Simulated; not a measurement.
# V_O in SiO2 (P4_2/mnm), charge 0, part 2 of 2

One charge state (0) of a vacancy in SiO2 (P4_2/mnm), run in a cell of 96 host atoms with 1 O taken out.

Plane-wave PAW DFT, r2SCAN; relaxation and single points of a defect supercell.

So far: The starting structure; Geometry, r2SCAN.

## Step 3: Single point

Level of this step: plane-wave PAW DFT, r2SCAN; single point of a neutral defect supercell on the structure relaxed with r2SCAN; PAW set soft_1.

The relaxed structure is kept and the sampling changed to a 2×2×2 shifted mesh. This run also reports how far each state near the gap is spread.

The sampling is now a 2×2×2 shifted mesh.

q0.point/input.yaml

```yaml
crystal:
  checkpoint: "../q0.relax.run"
  host: checkpoint
basis:
  ecutwfc: 500
  xc_grid: 2
hamiltonian:
  xc: r2scan
  pseudopotentials: { kind: paw, paw: { folder: soft_1 } }
kpoints:
  mp_grid: { grid: [2, 2, 2], shift: [0.5, 0.5, 0.5] }
scf:
  occupations: { method: fermi_dirac, width: 0.01 }
  max_iter: 60
output:
  forces: true
  eigenvalues: true
  charged_corrections:
    epsilon: [3.41, 3.41, 3.58]
    static_epsilon: [11.6, 11.6, 9.01]
    defect_position: [0.528052, 0.721948, 0.375]
  eigenstates: { localisation: true }
  populations: true
  band_densities: [{ bands: [v1, v1] }, { bands: [c1, c1] }]
  write_density: true
  write_potential: true
  volumetric_format: npy
  elf: true
checkpoint:
  read: "../q0.relax.run"
  write: "../q0.point.run"
  compress: false
  write_wavefunctions: false
  write_every: 100000
```

Run with:

```console
$ dft run input.yaml --threads 8 --pin off --max-ram 22609MiB --backend cpu --events-out ev --progress --plain --runs-dir out
```

Numbers of over 12 decimals in the logs are rounded to 6 here.

What it wrote:

```text
[...]
crystal.checkpoint: the structure is that of <dir>, a `relax` run, at its step 8: its result, under r2scan at a charge of 0 e; 95 atoms read, 0 with a starting moment; crystal.structure_sha256 for this input is
[...]
Crystal: 95 atoms, lattice volume = 747.688 Å³
Basis set: ecut = 500 eV, 18959 PW (Γ), exchange–correlation on 150×150×180 points (8 copies of the dense FFT grid, shifted against one another)
Bands: 348, of which v1, the nominal top of the filled ones, is band 253 counted from 1 (252 counted from 0)
Symmetry: 1 space group operations
[...]
k-points: 4 of 8 (time reversal used)
[...]
SCF iter   6: F=-56376.627509 eV  HF=-56376.627509 eV  |F-HF|=1.46e-11  |Δ(HF+E_count)|=   3.10e-9  Δρ=9.05e-7  dr2=3.65e-9  dr2_τ=3.57e-10  ethr=1.98e-11  ⟨swp⟩=9.0  Hψ=7970  notcnv=0
SCF 1 converged in 6 iterations: F = -56376.627509 eV  dr2 = 3.65e-9
[...]
SCF converged after 6 iterations
Free energy (F): -56376.627509 eV
[...]
Internal energy: -56376.627509 eV  (E = F + TS)
E sigma→0 (E₀):  -56376.627509 eV
Fermi energy:    13.650537 eV
[...]
--- Forces (eV/Å), atoms counted from 1 ---
  atom   1  Si    -0.00058916     0.00048272    -0.00270520
  atom   2  Si    -0.00077639    -0.00101342    -0.00006502
  [... 25 atoms left out ...]
  atom  28  Si     0.01439299    -0.01285646     0.00003870
  [... 1 atom left out ...]
  atom  30  O     -0.03355642    -0.01512436     0.00585632
  [... 13 atoms left out ...]
  atom  44  O      0.01452798    -0.03079656     0.00205461
  [... 8 atoms left out ...]
  atom  53  O      0.02802415    -0.01217502    -0.00367493
  [... 1 atom left out ...]
  atom  55  O      0.01306530     0.03397500    -0.00715223
  [... 18 atoms left out ...]
  atom  74  Si     0.00692074    -0.00106450    -0.03748232
  [... 3 atoms left out ...]
  atom  78  O     -0.02042221    -0.02006963     0.00596037
  [... 3 atoms left out ...]
  atom  82  O     -0.03782042     0.04288570    -0.00093814
  [... 1 atom left out ...]
  atom  84  Si     0.00327716    -0.00539213     0.04005958
  [... 3 atoms left out ...]
  atom  88  O      0.02880110     0.00523927    -0.01387807
  [... 7 atoms left out ...]
  max |Σ_I F_I| component: 1.05e-2 eV/Å
--- Band table (eV) ---
[...]
[... further k-points left out ...]
--- Löwdin populations: 95 sites ---
  site symbol       q [e]
     0     Si      2.3471
     1     Si      2.3407
  [... 25 atoms left out ...]
    27     Si      2.4412
  [... 1 atom left out ...]
    29      O      6.7246
  [... 13 atoms left out ...]
    43      O      6.7245
  [... 8 atoms left out ...]
    52      O      6.7245
  [... 1 atom left out ...]
    54      O      6.7246
  [... 18 atoms left out ...]
    73     Si      2.6750
  [... 3 atoms left out ...]
    77      O      6.7298
  [... 3 atoms left out ...]
    81      O      6.7379
  [... 1 atom left out ...]
    83     Si      2.6743
  [... 3 atoms left out ...]
    87      O      6.7298
  [... 7 atoms left out ...]
  spilling = 0.012003 (of n_electrons = 506.000000)
--- Band densities, each state counted as filled ---
  window                                       electrons  max residual (eV)  cut levels
  bands: [v1, v1]                               2.000000             1.8e-9           0
  bands: [c1, c1]                               2.000000             2.6e-4           0
```

Wall time 88 s (8 threads of Arm Neoverse V2, shared host); peak memory 6.1 GiB.

In the SCF lines HF is the Harris–Foulkes energy and dr2 the Hartree energy of the density residual, in eV; the loop may stop once dr2 is under the threshold and the program's other checks hold. Hψ counts applications of the Hamiltonian.

Under r2SCAN at a 2×2×2 shifted mesh the largest force component on this structure is 0.04 eV/Å.

From eigenstates.tsv, first k-point; energies on the run's zero. The participation number counts the atoms that a state is spread over, of 95; bands count from 0.

```
spin  band  energy (eV)  occupation  participation  largest share on  share
both   247        8.980        2.00           51.4               O32   0.04
both   248        9.079        2.00           45.9               O21   0.04
both   249        9.111        2.00           49.4               O83   0.03
both   250        9.292        2.00           57.2               O83   0.03
both   251        9.820        2.00           62.4               O83   0.02
both   252       11.174        2.00            8.0              Si74   0.23
both   253       16.117        0.00            5.8              Si28   0.38
both   254       16.269        0.00            7.4              Si74   0.25
both   255       16.990        0.00           86.0              Si74   0.02
both   256       18.041        0.00           83.8              Si49   0.02
both   257       18.281        0.00           59.1               Si4   0.05
```

Under r2SCAN at the first k-point of a 2×2×2 shifted mesh, the highest filled state is spread over 8 of 95 atoms, and the lowest empty one, 4.94 eV above it, is spread over 6 of 95 atoms.

Valence electrons by atom (Löwdin), nearest atoms first, with the excess over far atoms of the same element, which can also hold differences between inequivalent host sites (the log counts sites from 0):

```
atom  distance from the centre (Å)  electrons  excess
Si84                          1.68      2.674   0.333
Si74                          1.68      2.675   0.333
Si28                          1.89      2.441   0.100
 O82                          2.35      6.738   0.004
 O44                          2.49      6.725  -0.010
 O53                          2.49      6.725  -0.010
 O55                          2.49      6.725  -0.010
 O30                          2.49      6.725  -0.010
```

Smooth density of the highest filled band in the ac plane at fractional y = 0.722, through the centre, with atoms of Si and O within 0.45 Å of it.

Ten steps, logarithmic in the rise over the least value, from '_' (0.00 Å⁻³) to '@' (0.29 Å⁻³), each cell a mean:
```
______________________________________________....______
::..________________________..__________..::..________::
--::________________________....________......________..
..--::______________________....________________________
__......________________________________________________
________________________________________________________
______......____________________________________________
______..----::__________________________..______________
..____..::====--::..____________________....____________
__________..::****--____________________..::..__________
______________--++==____..__________________..__________
______....______..__..------::..____..__....____________
______..----..::....==++****++==--..::--::==--..________
....__..::====**++..--**####%%##**==::++****++--..______
----::__..::::==**==..==**%%%%@@@@%%**--++++----::..__::
--::....________::--..::++**%%@@@@@@@@**::::..__..____..
________________________::==**##%%@@@@%%==..____________
__________________________..--==**##%%##++::::__________
______________________________..::--====::....__________
____________________________________::==--..____________
____________________________________::++**++..__________
______________________________________..--++==..________
________________________________________..==++==..______
__________________________________________..----::..____
```
Columns run along a (9.9 Å), rows up along c (11.8 Å). Atoms in or near the plane, at fractional coordinates: Si at (0.25, 0.25), O at (0.25, 0.40), O at (0.25, 0.10), O at (0.03, 0.37), O at (0.47, 0.12), Si at (0.25, 0.75), O at (0.25, 0.90), O at (0.25, 0.59), O at (0.03, 0.87), O at (0.47, 0.63), Si at (0.74, 0.26), O at (0.75, 0.40), O at (0.75, 0.10), O at (0.97, 0.13) and more.

Smooth density of the lowest empty band in the ac plane at fractional y = 0.722, through the centre, with atoms of Si and O within 0.45 Å of it.

Ten steps, logarithmic in the rise over the least value, from '_' (0.00 Å⁻³) to '@' (0.14 Å⁻³), each cell a mean:
```
______________________________________________..........
::__________..____________________________....____....::
==--..______________________....____________..________..
==++==..______________________....______..______________
__..::__....______________________________..____________
__....--====--..________________________________________
__::--==++++++--..______________________..______________
__..--==****++--..__________________________________..::
::__::--==**##++==..__________________________________::
____........++@@@@**..__________________......__________
__..::::____--##%%**..::::..____________________________
__::--==::__....::++****++--..__________....____________
__..--==++====**--##@@@@%%**--________....::::....______
--::..==**####@@%%++%%@@@@%%++..::--..--==--........____
==++--::++******@@**++%%@@%%**::++****====++--____....::
----==..--++++--==++::++####++::**%%%%##++::::..____....
__________::----..____..--==--..++%%@@%%**==..__________
______________..__________::::__::**%%%%**==::..________
__________________________________::==**++==::..________
______________________________________::::......____..__
____________..________________________--++++::__________
________________________________________::----..________
________________________________________......__________
__________________________________________..::....______
```
Columns run along a (9.9 Å), rows up along c (11.8 Å). Atoms in or near the plane, at fractional coordinates: Si at (0.25, 0.25), O at (0.25, 0.40), O at (0.25, 0.10), O at (0.03, 0.37), O at (0.47, 0.12), Si at (0.25, 0.75), O at (0.25, 0.90), O at (0.25, 0.59), O at (0.03, 0.87), O at (0.47, 0.63), Si at (0.74, 0.26), O at (0.75, 0.40), O at (0.75, 0.10), O at (0.97, 0.13) and more.

ELF in the ac plane at fractional y = 0.722, through the centre, with atoms of Si and O within 0.45 Å of it. It is the smooth field of the valence electrons, not physical close to the nuclei.

Ten even steps from '_' (0.03) to '@' (0.97), each cell a mean:
```
==..__::##%%##**--..__::==**==..__::##%%##**--..__..==**
%%##--..==##****##++..--##%%%%##--..==##****##++..--##%%
==++##++..++####%%%%--..++##==++##++..++####%%%%--..++##
##++##%%++::++%%%%##==__::####**##%%++::++%%%%##==__::##
++##%%%%##::..::--::..____..++##%%%%##::..::----..____..
__..------........::::::..____..::----........::::::..__
::______..----::..==######**::______::----::..==######**
##==__::++##%%##==::**%%##%%##==..::**##%%##==::**%%##%%
%%%%==::##%%####%%==..++####%%%%==::##%%**##%%==..++####
%%%%**::==%%##**####--..==##%%%%**::==%%##**####::..==##
------....--++**##%%**..__..::--::..::--++**##%%++____..
______::++**--::--++==..__________--****--::--==::______
==..__::##%%##**--......::::::____--##%%##**--..__..==**
%%##==__==##****##++::::++####**::..++##****##++..--##%%
==++##++..++######%%++..--##@@@@@@**--**####%%%%--..++##
##**##%%++::++##%%##++..__==%%@@@@@@**--++##%%##==__::##
++##%%%%##::..::----..______::**%%@@%%--..::--::..____..
__..::----........::::::..______::--==::::....::::::..__
::______::----::..==######++::____..--====::..++######**
##--..--**##%%##==::**%%##%%##--__--**##%%##--::**%%##%%
%%%%==::##%%**##%%--::++####%%%%--::##%%**####--..++####
%%%%**::==%%##**%%##::..==##%%%%**::==%%##**%%##::..==##
----::..::--++**##%%==____..------....--++**####==____..
______--****--::--==::____________::****--::--==::______
```
Columns run along a (9.9 Å), rows up along c (11.8 Å). Atoms in or near the plane, at fractional coordinates: Si at (0.25, 0.25), O at (0.25, 0.40), O at (0.25, 0.10), O at (0.03, 0.37), O at (0.47, 0.12), Si at (0.25, 0.75), O at (0.25, 0.90), O at (0.25, 0.59), O at (0.03, 0.87), O at (0.47, 0.63), Si at (0.74, 0.26), O at (0.75, 0.40), O at (0.75, 0.10), O at (0.97, 0.13) and more.

## Step 4: What came out

| Quantity | Value |
| --- | --- |
| charge | 0 |
| total moment | none, the run has no spin polarisation |
| energy gained in the first finished relaxation of this state as set up | 3.84 eV, from the randomly displaced start |
| largest displacement from the ideal sites | 0.09 Å |
| atoms nearest to the centre | Si 1.68, Si 1.68, Si 1.89, O 2.35, O 2.49, O 2.49, O 2.49, O 2.49, O 2.52, O 2.52, O 2.52, O 2.52 Å |
| highest filled state at the first k-point | spread over 8 of 95 atoms |
| lowest empty state at the first k-point | 4.94 eV above it, spread over 6 of 95 atoms |

**Reading.** At charge 0 the cell relaxes by 3.84 eV from its start (a figure that depends in part on that start) in its first finished relaxation; after the last one (r2SCAN) atoms stand up to 0.09 Å from the ideal sites; at the first k-point the highest filled state is spread over 8 of 95 atoms and the lowest empty one lies 4.94 eV above it. place-levels (r2SCAN) holds charge 0 at 0 μB, and puts (+1/0) at 2.03 eV and (0/−1) at 5.43 eV above the valence top, with a gap of 6.53 eV. The energy fell by 3.837 eV from the randomly displaced start; against the sites as typed, Si74 ends farthest off, by 0.09 Å, once the mean shift is taken out. Limits: r2SCAN makes the gap too small and tends to spread out bound carriers.

[Logs are printed without paths, hosts, clocks, repeated set-up lines and the standing remarks that a program may print on its own settings, such as how far it seeks lower states.]

[Hosts, paths, dates, database ids (printed as entryN), source tags and the programs' standing remarks are cut or masked in the printed files.]

[A defect's name tells the site on which it was built; relaxed atoms can leave that site.]

[For some hosts the program warned that the k-mesh of the response run may be too coarse for force constants and the static dielectric constant; such warnings are not shown here.]
